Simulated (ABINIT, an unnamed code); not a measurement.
# How the form of the self-energy moves the gap of CsPbF3 (Pm-3m)

How much does the gap of CsPbF3 (Pm-3m) depend on the approximation to the self-energy?

Program: ABINIT 10.8.3. Level of theory: PBEsol and many-body steps on it, plane waves. Results are calculated unless marked as measured.

This is a report of a sequence of runs, with most program output left out.

### Step 1. Set-up

It takes space group Pm-3m (No. 221, cubic). Conventional cell: a = 4.775 Å, b = 4.775 Å, c = 4.775 Å, α = 90.00°, β = 90.00°, γ = 90.00°. Nearest to Cs lie 12 F at 3.38 Å. Nearest to Pb lie 6 F at 2.39 Å. Nearest to F lie 2 Pb at 2.39 Å and 4 Cs at 3.38 Å. Farther neighbours and most contacts between anions are not listed.

The cell and positions come from the Crystallography Open Database and are kept as given unless a step says otherwise. Spin-orbit coupling is left out unless a step names it.

### Step 2. Empty states on the mesh, 2×2×2 mesh, 216 bands

This step: ABINIT 10.8.3; DFT, PBEsol, plane waves, norm-conserving pseudopotentials.

The sums over transitions need many empty states on a uniform mesh; this step solves for them.

The input, run.abi:

```
acell 3*1.0 Angstrom
rprim 
  4.774800000000 0.000000000000 0.000000000000
  0.000000000000 4.774800000000 0.000000000000
  0.000000000000 0.000000000000 4.774800000000
ntypat 3
znucl 55 82 9
natom 5
typat 1 2 3 3 3
xred 
  0.500000000000 0.500000000000 0.500000000000
  0.000000000000 0.000000000000 0.000000000000
  0.500000000000 0.000000000000 0.000000000000
  0.000000000000 0.500000000000 0.000000000000
  0.000000000000 0.000000000000 0.500000000000
pp_dirpath "pseudos"
pseudos "Cs.upf, Pb.upf, F.upf"
ecut 36
ngkpt 2 2 2
nshiftk 1
shiftk 0 0 0
kptopt 1
chksymbreak 0
iscf -2
irdden 1
istwfk *1
nband 216
nbdbuf 18
tolwfr 1e-09
nstep 60
prtvol 0
indata_prefix "in"
outdata_prefix "out"
tmpdata_prefix "tmp"
```

The run is started by

```bash
$ OMP_NUM_THREADS=1 mpirun -n 4 abinit run.abi > log
```

Elapsed: 76 s, on 4 MPI ranks of Arm Neoverse V2, shared host; peak memory 0.48 GiB; 5.1 min of CPU time.

Numbers from this step:

* gap: 2.530 eV
* k of the valence top: 0.5, 0.5, 0.5
* k of the conduction bottom: 0.5, 0.5, 0.5
* least direct gap: 2.530 eV
* k points computed: 4
* lowest point of the top converged band, above the valence top: 72.4351 eV

On this mesh the gap is 2.530 eV.

The density comes from a self-consistent run that is not shown.

### Step 3. Screening, 2×2×2 mesh, 94 bands, screening to 114.3 eV

The RPA dielectric matrix is built and inverted for each q.

This step: RPA screening on PBEsol, plane waves, norm-conserving pseudopotentials.

Edit run.abi of step 2 so:

```diff
@@ -23,10 +23,11 @@
 chksymbreak 0
-iscf -2
-irdden 1
 istwfk *1
-nband 216
-nbdbuf 18
-tolwfr 1e-09
-nstep 60
-prtvol 0
+occopt 1
+irdwfk 1
+optdriver 3
+nband 94
+ecuteps 4.2
+inclvkb 2
+awtr 1
+symchi 1
 indata_prefix "in"
```

Run time: 16 s. Hardware: 4 MPI ranks; peak memory 1.1 GiB; 63 s of CPU time.

Numbers from this step:

```
ε∞ with local fields, on this mesh, along the program's q direction : 4.446
the same without local fields                                       : 5.151
plasma frequency                                                    : 23.61 eV
plane waves in the screening matrix                                 : 305
```

Local fields lower ε∞ by 14 %. On a Γ-centred mesh this coarse the value itself is usually too large, while a short band sum pulls it down.

### Step 4. G0W0, Godby-Needs plasmon pole

The self-energy is evaluated for the states that the input lists, and the levels follow from it, in one-shot runs by the linearised quasiparticle equation.

This step: G0W0 on PBEsol, plane waves, norm-conserving pseudopotentials.

Edit run.abi of step 3 so:

```diff
@@ -26,8 +26,17 @@
 irdwfk 1
-optdriver 3
+optdriver 4
 nband 94
+gwcalctyp 0
+ecutsigx 36
+symsigma 1
+nkptgw 2
+kptgw 
+  0.5000000000 0.5000000000 0.5000000000
+  0.0000000000 0.0000000000 0.0000000000
+bdgw 
+  19 25
+  20 25
 ecuteps 4.2
-inclvkb 2
-awtr 1
-symchi 1
+irdscr 1
+ppmodel 1
 indata_prefix "in"
```

Elapsed: 8.8 s, on 4 MPI ranks; peak memory 0.9 GiB.

Numbers from this step:

```yaml
g0w0_gap_on_the_points_computed: 4.114 eV
starting_gap_on_the_mesh: 2.530 eV
k_of_the_valence_top: 0.5, 0.5, 0.5
k_of_the_conduction_bottom: 0.5, 0.5, 0.5
z_at_the_valence_top: 0.796
z_at_the_conduction_bottom: 0.85
least_direct_g0w0_gap_on_the_computed_points: 4.114 eV
```

The gap on the mesh goes from 2.53 eV to 4.11 eV, a correction of +1.58 eV.

### Step 5. G0W0, von der Linden-Horsch plasmon pole

Edit run.abi of step 4 so:

```diff
@@ -40,3 +40,3 @@
 irdscr 1
-ppmodel 1
+ppmodel 3
 indata_prefix "in"
```

It took 6.1 s on 4 MPI ranks; peak memory 0.7 GiB.

This step gave:

```
G0W0 gap on the points computed              : 4.041 eV
starting gap on the mesh                     : 2.530 eV
k of the valence top                         : 0.5, 0.5, 0.5
k of the conduction bottom                   : 0.5, 0.5, 0.5
Z at the valence top                         : 0.868
Z at the conduction bottom                   : 0.902
least direct G0W0 gap on the computed points : 4.041 eV
```

Against G0W0 in ABINIT (2×2×2 mesh, 94 bands, screening to 114.3 eV, Godby-Needs plasmon pole), the gap moves by −0.073 eV.

### Step 6. G0W0, Hybertsen-Louie plasmon pole

Edit run.abi of step 5 so:

```diff
@@ -40,3 +40,3 @@
 irdscr 1
-ppmodel 3
+ppmodel 2
 indata_prefix "in"
```

Wall time 8.7 s (4 MPI ranks); peak memory 0.89 GiB; 34 s of CPU time.

Numbers from this step:

```yaml
g0w0_gap_on_the_points_computed: 4.291 eV
starting_gap_on_the_mesh: 2.530 eV
k_of_the_valence_top: 0.5, 0.5, 0.5
k_of_the_conduction_bottom: 0.5, 0.5, 0.5
least_direct_g0w0_gap_on_the_computed_points: 4.291 eV
```

Against G0W0 in ABINIT (2×2×2 mesh, 94 bands, screening to 114.3 eV, Godby-Needs plasmon pole), the gap moves by +0.177 eV.

### Step 7. One-shot COHSEX

This step: one-shot COHSEX on PBEsol, plane waves, norm-conserving pseudopotentials.

Edit run.abi of step 6 so:

```diff
@@ -28,3 +28,3 @@
 nband 94
-gwcalctyp 0
+gwcalctyp 7
 ecutsigx 36
@@ -40,3 +40,2 @@
 irdscr 1
-ppmodel 2
 indata_prefix "in"
```

Wall time 4.1 s (4 MPI ranks); peak memory 0.75 GiB.

This step gave:

* quasiparticle gap on the points computed: 5.159 eV
* starting gap on the mesh: 2.530 eV
* k of the valence top: 0.5, 0.5, 0.5
* k of the conduction bottom: 0.5, 0.5, 0.5
* least direct quasiparticle gap on the computed points: 5.159 eV

Against G0W0 in ABINIT (2×2×2 mesh, 94 bands, screening to 114.3 eV, Godby-Needs plasmon pole), the gap moves by +1.045 eV.

### Step 8. One-shot Hartree-Fock

This step: one-shot Hartree-Fock on PBEsol, plane waves, norm-conserving pseudopotentials.

Edit run.abi of step 7 so:

```diff
@@ -27,4 +27,4 @@
 optdriver 4
-nband 94
-gwcalctyp 7
+nband 26
+gwcalctyp 5
 ecutsigx 36
@@ -38,4 +38,4 @@
   20 25
-ecuteps 4.2
-irdscr 1
+ixc_sigma 40
+fftgw 31
 indata_prefix "in"
```

Elapsed: 3.8 s, on 4 MPI ranks; peak memory 0.71 GiB.

Numbers from this step:

```
quasiparticle gap on the points computed              : 10.46 eV
starting gap on the mesh                              : 2.530 eV
k of the valence top                                  : 0.5, 0.5, 0.5
k of the conduction bottom                            : 0.5, 0.5, 0.5
least direct quasiparticle gap on the computed points : 10.46 eV
```

Against G0W0 in ABINIT (2×2×2 mesh, 94 bands, screening to 114.3 eV, Godby-Needs plasmon pole), the gap moves by +6.350 eV.

### Step 9. Screening, 2×2×2 mesh, 94 bands, screening to 114.3 eV

This step: RPA screening on PBEsol, plane waves, norm-conserving pseudopotentials.

Edit run.abi of step 8 so:

```diff
@@ -26,16 +26,14 @@
 irdwfk 1
-optdriver 4
-nband 26
-gwcalctyp 5
-ecutsigx 36
-symsigma 1
-nkptgw 2
-kptgw 
-  0.5000000000 0.5000000000 0.5000000000
-  0.0000000000 0.0000000000 0.0000000000
-bdgw 
-  19 25
-  20 25
-ixc_sigma 40
-fftgw 31
+optdriver 3
+nband 94
+ecuteps 4.2
+inclvkb 2
+awtr 1
+symchi 1
+gwcalctyp 2
+nfreqre 16
+freqremax 40 eV
+nfreqim 8
+spmeth 1
+nomegasf 120
 indata_prefix "in"
```

Wall time 20 s (4 MPI ranks); peak memory 1.6 GiB; 81 s of CPU time.

This step gave:

| Quantity | Value |
| --- | --- |
| ε∞ with local fields, on this mesh, along the program's q direction | 4.530 |
| the same without local fields | 5.256 |
| plasma frequency | 23.61 eV |
| plane waves in the screening matrix | 305 |

### Step 10. G0W0, contour deformation

This step: G0W0 on PBEsol, plane waves, norm-conserving pseudopotentials.

Edit run.abi of step 9 so:

```diff
@@ -26,14 +26,16 @@
 irdwfk 1
-optdriver 3
+optdriver 4
 nband 94
+gwcalctyp 2
+ecutsigx 36
+symsigma 1
+nkptgw 2
+kptgw 
+  0.5000000000 0.5000000000 0.5000000000
+  0.0000000000 0.0000000000 0.0000000000
+bdgw 
+  19 25
+  20 25
 ecuteps 4.2
-inclvkb 2
-awtr 1
-symchi 1
-gwcalctyp 2
-nfreqre 16
-freqremax 40 eV
-nfreqim 8
-spmeth 1
-nomegasf 120
+irdscr 1
 indata_prefix "in"
```

Run time: 7.1 s. Hardware: 4 MPI ranks; peak memory 1.2 GiB; 28 s of CPU time.

Numbers from this step:

| Property | Result |
| --- | --- |
| G0W0 gap on the points computed | 4.053 eV |
| starting gap on the mesh | 2.530 eV |
| k of the valence top | 0.5, 0.5, 0.5 |
| k of the conduction bottom | 0.5, 0.5, 0.5 |
| least direct G0W0 gap on the computed points | 4.053 eV |

Against G0W0 in ABINIT (2×2×2 mesh, 94 bands, screening to 114.3 eV, Godby-Needs plasmon pole), the gap moves by −0.061 eV.

### Step 11. Side by side

Times are wall times on 4 MPI ranks of Arm Neoverse V2, shared host, good to a factor of about two. A run's time includes the screening step that it read.

```
                                     run   mesh  bands  screening cutoff (eV)  DFT gap (eV)  gap on the mesh (eV)  direct (eV)  ε∞ used   time
          G0W0, Godby-Needs plasmon pole  2×2×2     94                  114.3         2.530                 4.114        4.114     4.45   25 s
G0W0, von der Linden-Horsch plasmon pole  2×2×2     94                  114.3         2.530                 4.041        4.041     4.45   22 s
      G0W0, Hybertsen-Louie plasmon pole  2×2×2     94                  114.3         2.530                 4.291        4.291     4.45   25 s
                         one-shot COHSEX  2×2×2     94                  114.3         2.530                 5.159        5.159     4.45   20 s
                   one-shot Hartree-Fock  2×2×2      -                      -         2.530                10.464       10.464        -  3.8 s
               G0W0, contour deformation  2×2×2     94                  114.3         2.530                 4.053        4.053     4.53   27 s
```

### Step 12. What came out

```json
{
 "G0W0, Godby-Needs plasmon pole": "4.114 eV",
 "G0W0, von der Linden-Horsch plasmon pole": "4.041 eV",
 "G0W0, Hybertsen-Louie plasmon pole": "4.291 eV",
 "one-shot COHSEX": "5.159 eV",
 "one-shot Hartree-Fock": "10.464 eV",
 "G0W0, contour deformation": "4.053 eV",
 "known limits": "not at the basis limit; exchange with frozen shells missing; no spin-orbit coupling; coarse k mesh"
}
```

What this shows: G0W0, von der Linden-Horsch plasmon pole: −0.073 eV against G0W0, Godby-Needs plasmon pole. G0W0, Hybertsen-Louie plasmon pole: +0.177 eV against G0W0, Godby-Needs plasmon pole. One-shot COHSEX: +1.045 eV against G0W0, Godby-Needs plasmon pole. One-shot Hartree-Fock: +6.350 eV against G0W0, Godby-Needs plasmon pole. G0W0, contour deformation: −0.061 eV against G0W0, Godby-Needs plasmon pole. Bare exchange alone opens the gap to 10.46 eV; against G0W0, correlation takes back 6.35 eV. Static COHSEX lies above G0W0: it lacks the factor Z and overstates the Coulomb hole of the filled states. Bands and cutoff are finite, so the gap is not at the basis limit. The miss can reach some tenths of an eV and take either sign; the mesh is an error of its own. In the G0W0 runs levels were corrected at 2 k points alone, so a gap called «on the mesh» is the least over those, and an edge elsewhere would be missed. The 2×2×2 mesh is coarse for this cell, which bears on the long-range parts of exchange and screening. Where an edge is built on 6p states of lead, bismuth or thallium, scalar-relativistic gaps usually stand too wide, by a few tenths to over one eV. This is the ideal cubic cell; many perovskites, halides above all, are cubic only on average, and local tilts or off-centring can widen the gap. The norm-conserving file of at least one element keeps a d shell over frozen s and p shells of the same row. Exchange with those shells is missing from the self-energy, an error of 0.3 to 0.9 eV in cases checked, whose sign depends on which edge lies on those atoms. The many-body steps are scalar-relativistic: spin-orbit coupling is not in them.

[Paths, hosts, dates, memory and timing lines, banners, echoed tables and standing remarks are left out of the program output.]

[Logs are printed without paths, hosts, clocks, repeated set-up lines and the standing remarks that a program may print on its own settings, such as how far it seeks lower states.]

[Runs of the session that timed out or met a known fault of the program may be left out.]

[Hosts, paths, dates, database ids (printed as entryN), source tags and the programs' standing remarks are cut or masked in the printed files.]

[G0W0 gaps are taken among the corrected bands and points alone; a level outside them can change the order at an edge.]

[Where the unnamed code stands beside ABINIT at settings called matched, ABINIT's density can come from a denser mesh and the files from another edition; pairs whose starting gaps differed by over 0.03 eV were left out, so agreement reads better than it is.]
